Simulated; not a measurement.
# CdClF (model structure) sheet: optical absorption, part 2 of 2

Wanted: the polarisability per area and the absorbance of a CdClF (model structure) sheet. The cell was made here by substitution or stacking, whether or not such a phase is known.

DFT, PBE, plane-wave PAW, default files, scalar-relativistic, independent-particle optical response without local fields.

So far: The starting structure; Relaxation.

## (3) Ground state and bands

First the ground state: is it a metal or has it a gap?

This step: DFT, PBE, plane-wave PAW, default files, scalar-relativistic, ground state.

The input, input.yaml:

```yaml
crystal:
  lattice:
    - [4.129653563, 0.0, 0.0]
    - [0.0, 3.8106781288, 0.0]
    - [0.0, 0.0, 28.8805672747]
  atoms:
    - { symbol: Cd, position: [0.0, 0.0, 0.3312740131] }
    - { symbol: Cl, position: [0.5, 0.0, 0.282665985] }
    - { symbol: F, position: [0.0, 0.5, 0.366383065] }
  periodic: [true, true, false]
kpoints:
  mp_grid: { grid: [7, 7, 1] }
  band_path:
    path:
      - [0.0, 0.0, 0.0]
      - [-0.5, 0.0, 0.0]
      - [-0.5, -0.5, 0.0]
      - [0.0, -0.5, 0.0]
      - [0.0, 0.0, 0.0]
      - [-0.5, -0.5, 0.0]
    npoints: 12
scf:
  occupations: { method: fermi_dirac, width: 0.05 }
  n_extra_bands: 7
hamiltonian:
  xc: pbe
  pseudopotentials: { kind: paw }
output:
  forces: true
  stress: true
  populations: true
  write_bands: true
```

On the command line:

```console
dft run input.yaml --threads 4 --pin off --max-ram 8192MiB --backend cpu --events-out ev --progress --plain --runs-dir out
```

Numbers of over 12 decimals in the logs are rounded to 6 here.

What it wrote:

```text
[...]
Crystal: 3 atoms, lattice volume = 454.487 Å³
Basis set: ecut = 420 eV, 8945 PW (Γ), exchange–correlation on 60×54×400 points (8 copies of the dense FFT grid, shifted against one another)
Bands: 24, of which v1, the nominal top of the filled ones, is band 17 counted from 1 (16 counted from 0)
Symmetry: 4 space group operations
[...]
k-points: 16 of 49
[...]
SCF iter   1: F=—  HF=-10144.050341 eV  |F-HF|=—  |Δ(HF+E_count)|=         —  Δρ=9.06e-4  dr2=4.63e-3  ethr=1.77e-3  ⟨swp⟩=9.2  Hψ=2524  notcnv=0  defer=10
[...]
SCF iter   7: F=-10144.052079 eV  HF=-10144.052079 eV  |F-HF|=3.06e-8  |Δ(HF+E_count)|=   3.57e-7  Δρ=3.79e-6  dr2=7.00e-8  ethr=2.94e-10  ⟨swp⟩=19.2  Hψ=2604  notcnv=0
the search or the solves at the SCF's close seem to have found levels that the self-consistency loop had missed (the run counts 1). By its estimate they hold under 1e-12 electrons; where the run keeps them, the occupations were computed again with them
SCF 1 converged in 7 iterations: F = -10144.052079 eV  dr2 = 7.00e-8
[...]
NSCF: frozen V_eff on 61 k-points
SCF converged after 7 iterations
Free energy (F): -10144.052079 eV
[...]
Internal energy: -10144.052079 eV  (E = F + TS)
E sigma→0 (E₀):  -10144.052079 eV
Fermi energy:    -6.067573 eV
[...]
--- Forces (eV/Å), atoms counted from 1 ---
  atom   1  Cd     0.00000000     0.00000000    -0.00316815
  atom   2  Cl     0.00000000     0.00000000     0.00944788
  atom   3  F      0.00000000     0.00000000    -0.00633585
  max |Σ_I F_I| component: 5.61e-5 eV/Å
--- 2D stress c σ (N/m, compression-positive) ---
        0.049374       0.000000       0.000000
        0.000000      -0.008874       0.000000
        0.000000       0.000000       0.000000
  P = ½ c Tr σ = 0.0202 N/m
--- Band table (eV; the first three rows and the last of 16) ---
  k-point 0: bands = [... 13 lower, -9.5510, -8.4534, -8.3607, -7.7721, -4.5043, -1.7354 (-1.7354°), -0.1668 (-0.1745°), 0.0108, ... 3 higher]
  k-point 1: bands = [... 13 lower, -9.4695, -8.4051, -8.3721, -8.0047, -4.2102, -1.5167 (-1.5167°), 0.0216 (0.0154°), 0.2207, ... 3 higher]
  k-point 2: bands = [... 13 lower, -9.2773, -8.4669, -8.4095, -8.3365, -3.5158, -0.9872 (-0.9872°), 0.5560 (0.5533°), 0.8196 (0.7545°?), ... 3 higher]
  k-point 15: bands = [... 13 lower, -9.3288, -9.2307, -8.7651, -8.6385, -1.5989, -0.5238, 0.3119, 2.1693 (2.1693°), ... 3 higher]
  ° read free of the cell's end (the report's vacuum.weakly_bound_levels)
  °? not known for the slab's own: over its row's bound_up_to_ev there, or no deeper under its free states than its continued_xc_part_ev in size
--- Löwdin populations: 3 sites ---
  site symbol       q [e]
     0     Cd     18.5246
     1     Cl      7.5852
     2      F      7.7174
  spilling = 0.005082 (of n_electrons = 34.000000)
```

The job ended after 11 s (4 threads of Intel Xeon Platinum 8259CL at 2.50GHz (Skylake/Cascade Lake), shared host; peak memory 0.92 GiB; 43 s of CPU time).

Read-outs, printed or worked out from the files:

* free energy: -10144.0521 eV
* Fermi energy: -6.068 eV
* gap by band count: 3.197 eV
* electrons: 34
* symmetry operations: 4
* gap on the k-mesh: 3.197 eV
* gap on the path: 3.193 eV
* least direct gap on the path: 3.268 eV

There is a gap, 3.19 eV on the path, so no carriers' term is needed. The cell is left with forces up to 0.01 eV/Å after its relaxation.

Electronic bands along the path, in eV, zero at the Fermi level; v1 is the highest filled band, c1 the lowest empty one:

```
  point     v4     v3     v2     v1    c1    c2    c3    c4
      Γ  -3.48  -2.39  -2.29  -1.71  1.56  4.33  5.90  6.08
halfway  -3.46  -2.62  -2.44  -1.67  2.25  5.38  5.92  6.67
      X  -3.41  -2.65  -2.58  -1.63  2.83  5.66  6.99  7.43
halfway  -3.48  -2.87  -2.62  -2.15  3.59  5.99  6.54  7.92
      S  -3.34  -3.15  -2.75  -2.61  4.74  5.27  6.38  8.46
halfway  -3.08  -3.04  -2.67  -2.46  4.15  5.71  6.75  7.39
      Y  -3.01  -2.72  -2.40  -2.25  3.39  5.86  5.92  7.56
halfway  -3.26  -2.33  -2.33  -2.25  2.36  4.93  6.46  6.71
      Γ  -3.48  -2.39  -2.29  -1.71  1.56  4.33  5.90  6.08
halfway  -3.40  -2.75  -2.42  -2.22  3.02  5.97  6.39  7.18
      S  -3.34  -3.15  -2.75  -2.61  4.74  5.27  6.38  8.46
```

## (4) Spectrum

With the density converged, the vertical transitions are summed over the zone.

This step: DFT, PBE, plane-wave PAW, default files, scalar-relativistic, independent-particle optical response without local fields.

input.yaml, the sections that differ from step 3:

```yaml
kpoints:
  mp_grid: { grid: [7, 7, 1] }
scf:
  occupations: { method: fixed }
output:
  optics:
    e_range: [0, 12]
    de: 0.05
    sigma: 0.1
    nscf_kmesh: { grid: [12, 12, 1] }
    bands: { spectra_wanted_up_to: 12 }
# crystal, hamiltonian: as in step 3
```

What it wrote:

```text
[...]
Crystal: 3 atoms, lattice volume = 454.487 Å³
Basis set: ecut = 420 eV, 8945 PW (Γ)
Bands: 21, of which v1, the nominal top of the filled ones, is band 17 counted from 1 (16 counted from 0)
Symmetry: 4 space group operations
[...]
k-points: 16 of 49
[...]
SCF iter   1: F=—  HF=-10144.051810 eV  |F-HF|=—  |Δ(HF+E_count)|=         —  Δρ=8.23e-4  dr2=3.70e-3  ethr=1.77e-3  ⟨swp⟩=6.6  Hψ=1676  notcnv=0  defer=31
[...]
SCF iter  10: F=-10144.052224 eV  HF=-10144.052224 eV  |F-HF|=1.46e-11  |Δ(HF+E_count)|=  2.86e-10  Δρ=2.99e-8  dr2=4.17e-12  ethr=1.00e-12  ⟨swp⟩=16.4  Hψ=1777  notcnv=0
SCF 1 converged in 10 iterations: F = -10144.052224 eV  dr2 = 4.17e-12
[...]
output.optics: what the bands over the 51 summed would add to eps1, eps2 and the energy-loss function is held between a lower and an upper bound (9 Lanczos steps). eps1, eps2 and their loss function (loss_summed_bands) are given on every row as the summed bands alone make them. Along an axis, on a row where the two bounds hold the loss function to about 1 % of the greater of itself and 0.5 % of |1/eps|, its cell (loss_completed) is given, with the completed eps1 and eps2 that it is formed of (a cell that is left empty reads nan in the table and null in the record). The two bounds hold it so along every axis on all 241 rows up to 12.000 eV. [rest of the remark cut]
SCF converged after 10 iterations
Free energy (F): -10144.052224 eV
[...]
Internal energy: -10144.052224 eV  (E = F + TS)
E sigma→0 (E₀):  -10144.052224 eV
Fermi energy:    -7.701823 eV
[...]
--- Band table (eV; the first three rows and the last of 16) ---
  k-point 0: bands = [... 13 lower, -9.5510, -8.4535, -8.3608, -7.7722, -4.5043, -1.7353 (-1.7353°), -0.1729, -0.0024]
  k-point 1: bands = [... 13 lower, -9.4696, -8.4052, -8.3722, -8.0049, -4.2102, -1.5165 (-1.5165°), 0.0160, 0.2077]
  k-point 2: bands = [... 13 lower, -9.2773, -8.4671, -8.4096, -8.3366, -3.5158, -0.9868 (-0.9868°), 0.5525, 0.8093]
  k-point 15: bands = [... 13 lower, -9.3288, -9.2307, -8.7652, -8.6387, -1.5989, -0.5245, 0.3121, 2.1695]
  ° read free of the cell's end (the report's vacuum.weakly_bound_levels)
```

Elapsed: 63 s, on 4 threads; peak memory 1.8 GiB.

Numbers from this step:

```
static polarisability along x                         : 0.8732 Å
onset (0.5 % absorbance, or the direct gap if higher) : 3.792 eV
strongest absorbance peak                             : 10.75 eV
peak absorbance                                       : 9.921 %
least direct gap on the mesh                          : 3.268 eV
bands summed                                          : 51
spectra valid up to                                   : 16.06 eV
program's estimate of the k-sum error in Im epsilon   : 0.07 %
electrons in the f-sum                                : 9.716
```

The absorbance of the free sheet has structure finer than the step of the table below, so its rows give means over 0.5 eV, whole bins alone (the curve runs from 0 to 12 eV). Peaks (eV: height): E ∥ x 5.75: 4.36, 6.75: 3.63, 8.65: 8.35, 10.75: 9.92; E ∥ y 6.25: 3.23, 8.75: 5.30, 10.30: 11.4.

The absorbance of the free sheet by photon energy; means over each step:

```
photon energy (eV)  E ∥ x (%)  E ∥ y (%)
               2.5          0          0
               3.0          0     0.0335
               3.5     0.0159      0.672
               4.0       1.97      0.596
               4.5       2.46      0.451
               5.0       2.82      0.627
               5.5       3.95       1.36
               6.0       3.17       2.20
               6.5       2.50       2.14
               7.0       3.37       1.63
               7.5       2.67       1.96
               8.0       5.06       2.64
               8.5       7.85       3.17
               9.0       5.64       4.15
               9.5       5.08       5.08
              10.0       4.87       6.36
              10.5       7.11       8.69
              11.0       6.89       7.02
              11.5       4.46       7.48
```

The Im polarisability per area has structure finer than the step of the table below, so its rows give means over 0.25 eV, whole bins alone (the curve runs from 0 to 12 eV). Peaks (eV: height): E ∥ x 5.750: 1.25, 6.750: 0.876, 8.650: 1.66, 10.750: 1.61; E ∥ y 3.400: 0.348, 6.250: 0.840, 8.150: 0.686, 8.750: 1.01, 9.550: 1.02, 10.300: 1.97, 11.250: 1.23.

The Im polarisability per area by photon energy; means over each step:

```
photon energy (eV)  E ∥ x (Å)  E ∥ y (Å)
              2.75          0          0
              3.00          0    0.00153
              3.25     1.1e-4      0.164
              3.50    0.00147      0.329
              3.75      0.179      0.275
              4.00      0.926      0.234
              4.25      0.932      0.206
              4.50      0.878      0.157
              4.75      0.858      0.121
              5.00      0.896      0.167
              5.25       1.06      0.351
              5.50       1.19      0.390
              5.75       1.19      0.438
              6.00      0.826      0.557
              6.25      0.578      0.762
              6.50      0.561      0.498
              6.75      0.836      0.379
              7.00      0.782      0.361
              7.25      0.690      0.429
              7.50      0.564      0.419
              7.75      0.608      0.384
              8.00       1.10      0.535
              8.25       1.37      0.591
              8.50       1.61      0.502
              8.75       1.44      0.908
              9.00      0.993      0.713
              9.25      0.876      0.735
              9.50      0.913      0.957
              9.75      0.837      0.837
             10.00      0.791      0.913
             10.25      0.916       1.79
             10.50       1.10       1.43
             10.75       1.40      0.960
             11.00      0.975       1.08
             11.25      0.841       1.20
             11.50      0.603       1.10
             11.75      0.613       1.07
```

The Re polarisability per area by photon energy:

```csv
photon energy (eV),E ∥ x (Å),E ∥ y (Å)
0.00,0.873,0.674
0.25,0.874,0.675
0.50,0.878,0.677
0.75,0.884,0.681
1.00,0.893,0.686
1.25,0.904,0.692
1.50,0.919,0.701
1.75,0.938,0.713
2.00,0.961,0.727
2.25,0.990,0.746
2.50,1.03,0.772
2.75,1.08,0.810
3.00,1.14,0.879
3.25,1.23,1.08
3.50,1.39,0.830
3.75,1.83,0.744
4.00,1.62,0.729
4.25,1.23,0.720
4.50,1.10,0.735
4.75,1.05,0.810
5.00,1.06,0.977
5.25,1.06,0.945
5.50,0.715,0.908
5.75,0.545,0.910
6.00,0.248,0.941
6.25,0.427,0.673
6.50,0.706,0.497
6.75,0.679,0.594
7.00,0.533,0.677
7.25,0.533,0.763
7.50,0.592,0.672
7.75,1.01,0.792
8.00,1.01,0.906
8.25,0.869,0.677
8.50,0.449,0.949
8.75,-0.197,0.824
9.00,-0.0395,0.658
9.25,-0.0500,0.842
9.50,0.157,0.786
9.75,-0.0209,0.711
10.00,0.216,1.04
10.25,0.262,0.829
10.50,0.165,-0.195
10.75,-0.146,0.113
11.00,-0.327,0.240
11.25,-0.504,0.0883
11.50,-0.413,-0.0219
11.75,-0.271,0.00552
12.00,-0.376,-0.183
```

## (5) Static response with local fields

A static field by perturbation theory: the induced potential is included, and the Born charges come with it.

This step: DFT, PBE, plane-wave PAW, default files, scalar-relativistic, static field response by perturbation theory with local fields.

input.yaml: that of step 4 with these lines changed.

```diff
@@ -17,8 +17,2 @@
   pseudopotentials: { kind: paw }
-output:
-  optics:
-    e_range: [0, 12]
-    de: 0.05
-    sigma: 0.1
-    nscf_kmesh: { grid: [12, 12, 1] }
-    bands: { spectra_wanted_up_to: 12 }
+dielectric: {}
```

What it wrote:

```text
[...]
Crystal: 3 atoms, lattice volume = 454.487 Å³
Basis set: ecut = 420 eV, 8945 PW (Γ), exchange–correlation on 60×54×400 points (8 copies of the dense FFT grid, shifted against one another)
Bands: 21, of which v1, the nominal top of the filled ones, is band 17 counted from 1 (16 counted from 0)
Symmetry: 4 space group operations
k-points: 25 of 49 (irreducible under 1 space group operation, time reversal used)
[...]
SCF iter   1: F=—  HF=-10144.051756 eV  |F-HF|=—  |Δ(HF+E_count)|=         —  Δρ=8.23e-4  dr2=3.70e-3  ethr=1.77e-3  ⟨swp⟩=6.6  Hψ=2634  notcnv=0  defer=49
[...]
SCF iter   9: F=-10144.052079 eV  HF=-10144.052079 eV  |F-HF|=3.73e-10  |Δ(HF+E_count)|=   3.28e-9  Δρ=1.40e-7  dr2=6.52e-11  ethr=1.00e-12  ⟨swp⟩=17.4  Hψ=3058  notcnv=0
SCF 1 converged in 9 iterations: F = -10144.052079 eV  dr2 = 6.52e-11
[...]
DFPT response loops at Γ: preconditioner auto → none (the input reference at scf.mixing.eps_inf says where Resta's filter doesn't serve); β = 0.50; Broyden in place of MSR1
── the response to a field inside a basis, on 8×8×1 k-points: an SCF that follows is theirs, and a resumed run solves both again ──
Bands: 18, of which v1, the nominal top of the filled ones, is band 17 counted from 1 (16 counted from 0)
k-points: 16 of 64
[...]
Eigensolver: Dense (16 Hₖ)
SCF iter   1: F=—  HF=-10144.045949 eV  |F-HF|=—  |Δ(HF+E_count)|=         —  Δρ=1.24e-4  dr2=1.38e-5  ethr=1.00e-1
[...]
SCF iter   4: F=-10144.045954 eV  HF=-10144.045954 eV  |F-HF|=3.85e-8  |Δ(HF+E_count)|=   2.32e-7  Δρ=3.59e-6  dr2=5.78e-8  ethr=4.70e-9
SCF 1 converged in 4 iterations: F = -10144.045954 eV  dr2 = 5.78e-8
[...]
SCF converged after 9 iterations
Free energy (F): -10144.052079 eV
[...]
Internal energy: -10144.052079 eV  (E = F + TS)
E sigma→0 (E₀):  -10144.052079 eV
Fermi energy:    -7.701843 eV
[...]
--- Band table (eV; the first three rows and the last of 25) ---
  k-point 0: bands = [... 13 lower, -9.5510, -8.4535, -8.3608, -7.7722, -4.5043, -1.7353 (-1.7353°), -0.1676, 0.0170]
  k-point 1: bands = [... 13 lower, -9.4696, -8.4052, -8.3722, -8.0049, -4.2102, -1.5165 (-1.5165°), 0.0208, 0.2270]
  k-point 2: bands = [... 13 lower, -9.2773, -8.4671, -8.4096, -8.3366, -3.5157, -0.9870 (-0.9870°), 0.5552, 0.8258]
  k-point 24: bands = [... 13 lower, -9.6770, -8.7964, -8.6312, -7.9115, -3.0115, -0.2623, 0.6858, 1.4316]
  ° read free of the cell's end (the report's vacuum.weakly_bound_levels)
--- Dielectric response (ions clamped): 3 representative field directions + reference, inside a basis on a mesh of 64 k-points (Σ response iterations 18) ---
  ε∞ (high-frequency dielectric tensor):
        1.340181     0.000000     0.000000
        0.000000     1.259239     0.000000
        0.000000     0.000000     1.098725
  α∞ (the layer's polarisability for a field applied outside it; Å, Gaussian; ε∞ is over the cell's 28.881 Å):
        0.781819     0.000000     0.000000
        0.000000     0.595795     0.000000
        0.000000     0.000000     0.226895
  Born effective charges Z* (e; rows j = field, columns β = displacement):
    site 0:
         2.42915    0.00000    0.00000
         0.00000    2.33875    0.00000
         0.00000    0.00000    0.69611
    site 1:
        -1.67559    0.00000    0.00000
         0.00000   -0.54135    0.00000
         0.00000    0.00000   -0.26245
    site 2:
        -0.75355    0.00000    0.00000
         0.00000   -1.79740    0.00000
         0.00000    0.00000   -0.43366
  Z* charge neutrality: 2.705e-3 e pre-enforcement
  solved inside a basis spanned on kpoints, on 8×8×1 k-points, its susceptibility summed on 12×12×2: ε∞ is read to err by 1.2e-3, Z* by 2.3e-2 e (field_mesh: kpoints solves on kpoints); Z* is corrected for what the basis lacks
```

Wall time 55 s (4 threads); peak memory 1.7 GiB.

This step gave:

* static polarisability along x: 0.7818 Å

Polarisability per area with local fields (Å):

```
0.7818 0.0000 0.0000
0.0000 0.5958 0.0000
0.0000 0.0000 0.2269
```

Diagonal elements. Born, by row:

```
atom  Z*xx (e)  Z*yy (e)  Z*zz (e)
 Cd1     2.429     2.339     0.696
 Cl2    -1.676    -0.541    -0.262
  F3    -0.754    -1.797    -0.434
```

The principal values of the polarisability per area with local fields are 0.2269, 0.5958 and 0.7818 Å.

## (6) Results

```
gap on the path                                                   : 3.19 eV
least direct gap on the path                                      : 3.27 eV
static polarisability along x                                     : 0.873 Å
onset (0.5 % absorbance, or the direct gap if higher)             : 3.79 eV
strongest absorbance peak                                         : 10.8 eV
peak absorbance                                                   : 9.92 %
static polarisability along x (static response with local fields) : 0.782 Å
```

**Reading.** At this level (PBE, independent particles) the CdClF sheet has a static in-plane polarisability of 0.87 Å (0.78 Å with local fields) and absorbs 0.0 % of green light at normal incidence (E ∥ x). The gap is indirect (3.19 eV), so absorption without phonons can begin only at the direct gap of 3.27 eV. The absorbance passes 0.5 % only at 3.79 eV, 0.52 eV above the least direct gap: the lowest transitions are weak or forbidden for this polarisation, or few states take part. In the base run the highest peak of the absorbance is 9.9 % of normally incident light, at 10.75 eV (E ∥ x, up to 12 eV). With local fields and the functional's kernel the static response is 0.782 against 0.873 for independent particles (-10 %). In the base spectrum excitons and phonon-assisted transitions are missing, and so are local fields; PBE gaps are as a rule too small, which pulls the onset down and the polarisability up. In the base run ε includes the program's bounded estimate of what the bands above those summed add. In the base run the cell is 28.9 Å high, and the in-plane polarisability is (ε − 1) times that height over 4π; a run in another cell uses its own height.

[Logs are printed without paths, hosts, clocks, repeated set-up lines and the standing remarks that a program may print on its own settings, such as how far it seeks lower states.]

[Hosts, paths, dates, database ids (printed as entryN), source tags and the programs' standing remarks are cut or masked in the printed files.]
